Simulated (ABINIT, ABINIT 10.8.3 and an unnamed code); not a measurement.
**Do two plane-wave codes agree on Cl (Cmce)?**

At matched settings, how closely do two programs agree for Cl (Cmce)?

Program: ABINIT 10.8.3 and the unnamed code. Level of theory: PBE and many-body steps on it, plane waves. Results are calculated unless marked as measured.

Most raw output is cut from this account.

**1. The starting structure**

Symmetry: Cmce, No. 64, orthorhombic system. The conventional cell has a = 6.290 Å, b = 4.500 Å, c = 8.210 Å, α = 90.00°, β = 90.00°, γ = 90.00°. Nearest to Cl lie 1 Cl at 2.02 Å.

The cell and positions come from the Crystallography Open Database and are kept as given unless a step says otherwise.

**2. Empty states on the mesh, 4×4×1 mesh, 222 bands**

This step: ABINIT 10.8.3; DFT, PBE, plane waves, norm-conserving pseudopotentials.

The sums over transitions need many empty states on a uniform mesh; this step solves for them.

run.abi

```
acell 3*1.0 Angstrom
rprim 
  3.145000000000 -2.250000000000 0.000000000000
  3.145000000000 2.250000000000 0.000000000000
  0.000000000000 0.000000000000 8.210000000000
ntypat 1
znucl 17
natom 4
typat 1 1 1 1
xred 
  0.870000000000 0.130000000000 0.100000000000
  0.630000000000 0.370000000000 0.600000000000
  0.130000000000 0.870000000000 0.900000000000
  0.370000000000 0.630000000000 0.400000000000
pp_dirpath "pseudos"
pseudos "Cl.upf"
ecut 25
ngkpt 4 4 1
nshiftk 1
shiftk 0 0 0
kptopt 1
chksymbreak 0
iscf -2
irdden 1
istwfk *1
nband 222
nbdbuf 20
tolwfr 1e-09
nstep 60
prtvol 0
indata_prefix "in"
outdata_prefix "out"
tmpdata_prefix "tmp"
```

On the command line:

```
$ OMP_NUM_THREADS=1 mpirun -n 4 abinit run.abi > log
```

Hardware: 4 MPI ranks of Intel Xeon Platinum 8488C (Sapphire Rapids), shared host.

Numbers from this step:

| Quantity | Value |
| --- | --- |
| gap | 2.469 eV |
| k of the valence top | 0.5, 0.5, 0 |
| k of the conduction bottom | 0, 0, 0 |
| least direct gap | 2.525 eV |
| k points computed | 7 |
| lowest point of the top converged band, above the valence top | 75.1355 eV |

On this mesh the gap is 2.469 eV.

The density comes from a self-consistent run that is not shown.

**3. Screening, 4×4×1 mesh, 91 bands, screening to 114.3 eV**

The RPA dielectric matrix is built and inverted for each q.

This step: RPA screening on PBE, plane waves, norm-conserving pseudopotentials.

run.abi, as its differences from that of step 2:

```diff
@@ -22,10 +22,11 @@
 chksymbreak 0
-iscf -2
-irdden 1
 istwfk *1
-nband 222
-nbdbuf 20
-tolwfr 1e-09
-nstep 60
-prtvol 0
+occopt 1
+irdwfk 1
+optdriver 3
+nband 91
+ecuteps 4.2
+inclvkb 2
+awtr 1
+symchi 1
 indata_prefix "in"
```

This step gave:

```
ε∞ with local fields, on this mesh, along the program's q direction : 2.677
the same without local fields                                       : 3.307
plasma frequency                                                    : 18.23 eV
plane waves in the screening matrix                                 : 329
```

Local fields lower ε∞ by 19 %. On a Γ-centred mesh this coarse the value itself is usually too large, while a short band sum pulls it down.

**4. ABINIT, norm-conserving, Godby-Needs plasmon pole**

The self-energy is evaluated for the states that the input lists, and the levels follow from it, in one-shot runs by the linearised quasiparticle equation.

This step: G0W0 on PBE, plane waves, norm-conserving pseudopotentials.

run.abi, as its differences from that of step 3:

```diff
@@ -25,8 +25,17 @@
 irdwfk 1
-optdriver 3
+optdriver 4
 nband 91
+gwcalctyp 0
+ecutsigx 25
+symsigma 1
+nkptgw 2
+kptgw 
+  0.5000000000 0.5000000000 0.0000000000
+  0.0000000000 0.0000000000 0.0000000000
+bdgw 
+  13 16
+  13 16
 ecuteps 4.2
-inclvkb 2
-awtr 1
-symchi 1
+irdscr 1
+ppmodel 1
 indata_prefix "in"
```

This step gave:

```
G0W0 gap on the points computed              : 5.705 eV
starting gap on the mesh                     : 2.469 eV
k of the valence top                         : 0.5, 0.5, 0
k of the conduction bottom                   : 0, 0, 0
Z at the valence top                         : 0.795
Z at the conduction bottom                   : 0.798
least direct G0W0 gap on the computed points : 5.745 eV
```

The gap on the mesh goes from 2.47 eV to 5.71 eV, a correction of +3.24 eV.

**5. Screening, 4×4×1 mesh, 91 bands, screening to 114.3 eV**

This step: RPA screening on PBE, plane waves, norm-conserving pseudopotentials.

run.abi, as its differences from that of step 4:

```diff
@@ -25,17 +25,14 @@
 irdwfk 1
-optdriver 4
+optdriver 3
 nband 91
-gwcalctyp 0
-ecutsigx 25
-symsigma 1
-nkptgw 2
-kptgw 
-  0.5000000000 0.5000000000 0.0000000000
-  0.0000000000 0.0000000000 0.0000000000
-bdgw 
-  13 16
-  13 16
 ecuteps 4.2
-irdscr 1
-ppmodel 1
+inclvkb 2
+awtr 1
+symchi 1
+gwcalctyp 2
+nfreqre 16
+freqremax 40 eV
+nfreqim 8
+spmeth 1
+nomegasf 120
 indata_prefix "in"
```

This step gave:

| Quantity | Value |
| --- | --- |
| ε∞ with local fields, on this mesh, along the program's q direction | 2.683 |
| the same without local fields | 3.314 |
| plasma frequency | 18.23 eV |
| plane waves in the screening matrix | 329 |

**6. ABINIT, norm-conserving, contour deformation**

This step: G0W0 on PBE, plane waves, norm-conserving pseudopotentials.

run.abi, as its differences from that of step 5:

```diff
@@ -25,14 +25,16 @@
 irdwfk 1
-optdriver 3
+optdriver 4
 nband 91
+gwcalctyp 2
+ecutsigx 25
+symsigma 1
+nkptgw 2
+kptgw 
+  0.5000000000 0.5000000000 0.0000000000
+  0.0000000000 0.0000000000 0.0000000000
+bdgw 
+  13 16
+  13 16
 ecuteps 4.2
-inclvkb 2
-awtr 1
-symchi 1
-gwcalctyp 2
-nfreqre 16
-freqremax 40 eV
-nfreqim 8
-spmeth 1
-nomegasf 120
+irdscr 1
 indata_prefix "in"
```

This step gave:

```yaml
g0w0_gap_on_the_points_computed: 5.279 eV
starting_gap_on_the_mesh: 2.469 eV
k_of_the_valence_top: 0.5, 0.5, 0
k_of_the_conduction_bottom: 0, 0, 0
z_at_the_valence_top: 0.69
z_at_the_conduction_bottom: 0.693
least_direct_g0w0_gap_on_the_computed_points: 5.306 eV
```

Against G0W0 in ABINIT (4×4×1 mesh, 91 bands, screening to 114.3 eV, Godby-Needs plasmon pole), the gap moves by −0.426 eV.

**7. The unnamed code, norm-conserving, Godby-Needs plasmon pole**

This step: unnamed code; G0W0 on PBE, plane waves, norm-conserving pseudopotentials.

Now the one-shot GW correction: screening in the RPA, then the self-energy of the levels asked for.

input.yaml

```yaml
crystal:
  lattice:
    - [3.145, -2.25, 0.0]
    - [3.145, 2.25, 0.0]
    - [0.0, 0.0, 8.21]
  atoms:
    - { symbol: Cl, position: [0.87, 0.13, 0.1] }
    - { symbol: Cl, position: [0.63, 0.37, 0.6] }
    - { symbol: Cl, position: [0.13, 0.87, 0.9] }
    - { symbol: Cl, position: [0.37, 0.63, 0.4] }
kpoints:
  mp_grid: { grid: [4, 4, 1] }
hamiltonian:
  xc: pbe
  pseudopotentials: { kind: nc, accuracy: standard }
scf:
  occupations: { method: fixed }
gw:
  n_empty_bands: 77
  ecut_chi: 114.29
  qp_bands: [v2, c2]
  qp_kpoints: [[0.5, 0.5, 0.0], [0.0, 0.0, 0.0]]
  screening: { model: godby_needs }
  pair_densities: pseudo
  plasmon_pole_fit_frequency: 18.2284
basis:
  ecutwfc: 680.28
```

On the command line:

```
$ dft run input.yaml --threads 4 --pin off --max-ram 5529MiB --backend cpu --events-out ev --progress --plain --runs-dir out
```

The job ended after 3.4 s (4 threads; peak memory 0.52 GiB).

Numbers from this step:

```yaml
g0w0_gap_on_the_points_computed: 5.596 eV
starting_gap_on_the_mesh: 2.471 eV
z_at_the_valence_top: 0.7867
z_at_the_conduction_bottom: 0.7889
k_of_the_valence_top: -0.5, -0.5, 0
k_of_the_conduction_bottom: 0, 0, 0
gap_by_the_linearised_equation: 5.630 eV
```

Against G0W0 in ABINIT (4×4×1 mesh, 91 bands, screening to 114.3 eV, Godby-Needs plasmon pole), the gap moves by −0.109 eV.

**8. The unnamed code, PAW, contour deformation**

This step: G0W0 on PBE, plane waves, PAW.

input.yaml, the sections that differ from step 7:

```yaml
hamiltonian:
  xc: pbe
gw:
  n_empty_bands: 77
  ecut_chi: 114.29
  qp_bands: [v2, c2]
  qp_kpoints: [[0.5, 0.5, 0.0], [0.0, 0.0, 0.0]]
  screening: { model: contour_deformation }
# crystal, kpoints, scf: as in step 7
# basis: removed
```

The job ended after 2.6 s (4 threads; peak memory 0.45 GiB).

This step gave:

- G0W0 gap on the points computed: 5.286 eV
- starting gap on the mesh: 2.493 eV
- Z at the valence top: 0.7374
- Z at the conduction bottom: 0.7407
- k of the valence top: -0.5, -0.5, 0
- k of the conduction bottom: 0, 0, 0
- gap by the linearised equation: 5.492 eV

Against G0W0 in ABINIT (4×4×1 mesh, 91 bands, screening to 114.3 eV, contour deformation), the gap moves by +0.007 eV.

**9. The unnamed code, norm-conserving, contour deformation**

This step: G0W0 on PBE, plane waves, norm-conserving pseudopotentials.

input.yaml, as its differences from that of step 8:

```diff
@@ -14,2 +14,3 @@
   xc: pbe
+  pseudopotentials: { kind: nc, accuracy: standard }
 scf:
@@ -22 +23,4 @@
   screening: { model: contour_deformation }
+  pair_densities: pseudo
+basis:
+  ecutwfc: 680.28
```

It took 3.2 s on 4 threads; peak memory 0.55 GiB; 11 s of CPU time.

Numbers from this step:

```yaml
g0w0_gap_on_the_points_computed: 5.241 eV
starting_gap_on_the_mesh: 2.471 eV
k_of_the_valence_top: -0.5, -0.5, 0
k_of_the_conduction_bottom: 0, 0, 0
gap_by_the_linearised_equation: 5.429 eV
```

Against G0W0 in ABINIT (4×4×1 mesh, 91 bands, screening to 114.3 eV, contour deformation), the gap moves by −0.038 eV.

**10. Side by side**

Times are wall times on the hardware named with each run, good to a factor of about two.

```
                                              run   mesh  bands  screening cutoff (eV)  DFT gap (eV)  gap on the mesh (eV)  direct (eV)  ε∞ used   time
ABINIT, norm-conserving, Godby-Needs plasmon pole  4×4×1     91                  114.3         2.469                 5.705        5.745     2.68      -
     ABINIT, norm-conserving, contour deformation  4×4×1     91                  114.3         2.469                 5.279        5.306     2.68      -
unnamed code, norm-conserving, Godby-Needs plasmon pole  4×4×1     91                 114.29         2.471                 5.596            -     2.87  3.4 s
                unnamed, PAW, contour deformation  4×4×1     91                 114.29         2.493                 5.286            -     2.86  2.6 s
    unnamed, norm-conserving, contour deformation  4×4×1     91                 114.29         2.471                 5.241            -     2.87  3.2 s
```

**11. Summary of results**

* ABINIT, norm-conserving, Godby-Needs plasmon pole: 5.705 eV
* ABINIT, norm-conserving, contour deformation: 5.279 eV
* the unnamed code, norm-conserving, Godby-Needs plasmon pole: 5.596 eV
* the unnamed code, PAW, contour deformation: 5.286 eV
* the unnamed code, norm-conserving, contour deformation: 5.241 eV
* known limits: not at the basis limit; coarse k mesh

What this shows: unnamed code, norm-conserving, Godby-Needs plasmon pole lies −0.109 eV from ABINIT, norm-conserving, Godby-Needs plasmon pole; the starts differ by +0.002 eV and the shifts by −0.111 eV. The unnamed code solves the quasiparticle equation for its root while ABINIT linearises it; linearised, the unnamed code gives 5.630 eV, −0.075 eV from ABINIT. The unnamed code, PAW, contour deformation lies +0.007 eV from ABINIT, norm-conserving, contour deformation; the starts differ by +0.024 eV and the shifts by −0.017 eV. The unnamed code solves the quasiparticle equation for its root while ABINIT linearises it; linearised, the unnamed code gives 5.492 eV, +0.213 eV from ABINIT. The unnamed code, norm-conserving, contour deformation lies −0.038 eV from ABINIT, norm-conserving, contour deformation; the starts differ by +0.002 eV and the shifts by −0.040 eV. The unnamed code solves the quasiparticle equation for its root while ABINIT linearises it; linearised, the unnamed code gives 5.429 eV, +0.150 eV from ABINIT. Rows with PAW differ in potentials and in the treatment of core-valence exchange; only pairs with norm-conserving files and the same frequency model test the programs themselves. The unnamed code builds its density on the GW mesh itself and its time holds the whole chain; ABINIT read a density from a denser mesh. Bands and cutoff are finite, so the gap is not at the basis limit. The miss can reach some tenths of an eV and take either sign; the mesh is an error of its own. In the G0W0 runs levels were corrected at 2 k points alone, so a gap called «on the mesh» is the least over those, and an edge elsewhere would be missed. Mesh or cutoff lie under what a gap needs, so these runs test behaviour and cost; their gaps are not to be quoted. The 4×4×1 mesh is coarse for this cell (its supercell is 8 Å along the shortest edge). The RPA ε∞ on it, from the PBE start, is 2.15, 3.02 and 3.44; such meshes misread the long-range screening, most where the gap is narrow. The program marks a band-edge row as in doubt, so the gap is less sure than its digits.

[Paths, hosts, dates, memory and timing lines, banners, echoed tables and standing remarks are left out of the program output.]

[Logs are printed without paths, hosts, clocks, repeated set-up lines and the standing remarks that a program may print on its own settings, such as how far it seeks lower states.]

[Runs of the session that timed out or met a known fault of the program may be left out.]

[Hosts, paths, dates, database ids (printed as entryN), source tags and the programs' standing remarks are cut or masked in the printed files.]

[G0W0 gaps are taken among the corrected bands and points alone; a level outside them can change the order at an edge.]

[Where the unnamed code stands beside ABINIT at settings called matched, ABINIT's density can come from a denser mesh and the files from another edition; pairs whose starting gaps differed by over 0.03 eV were left out, so agreement reads better than it is.]
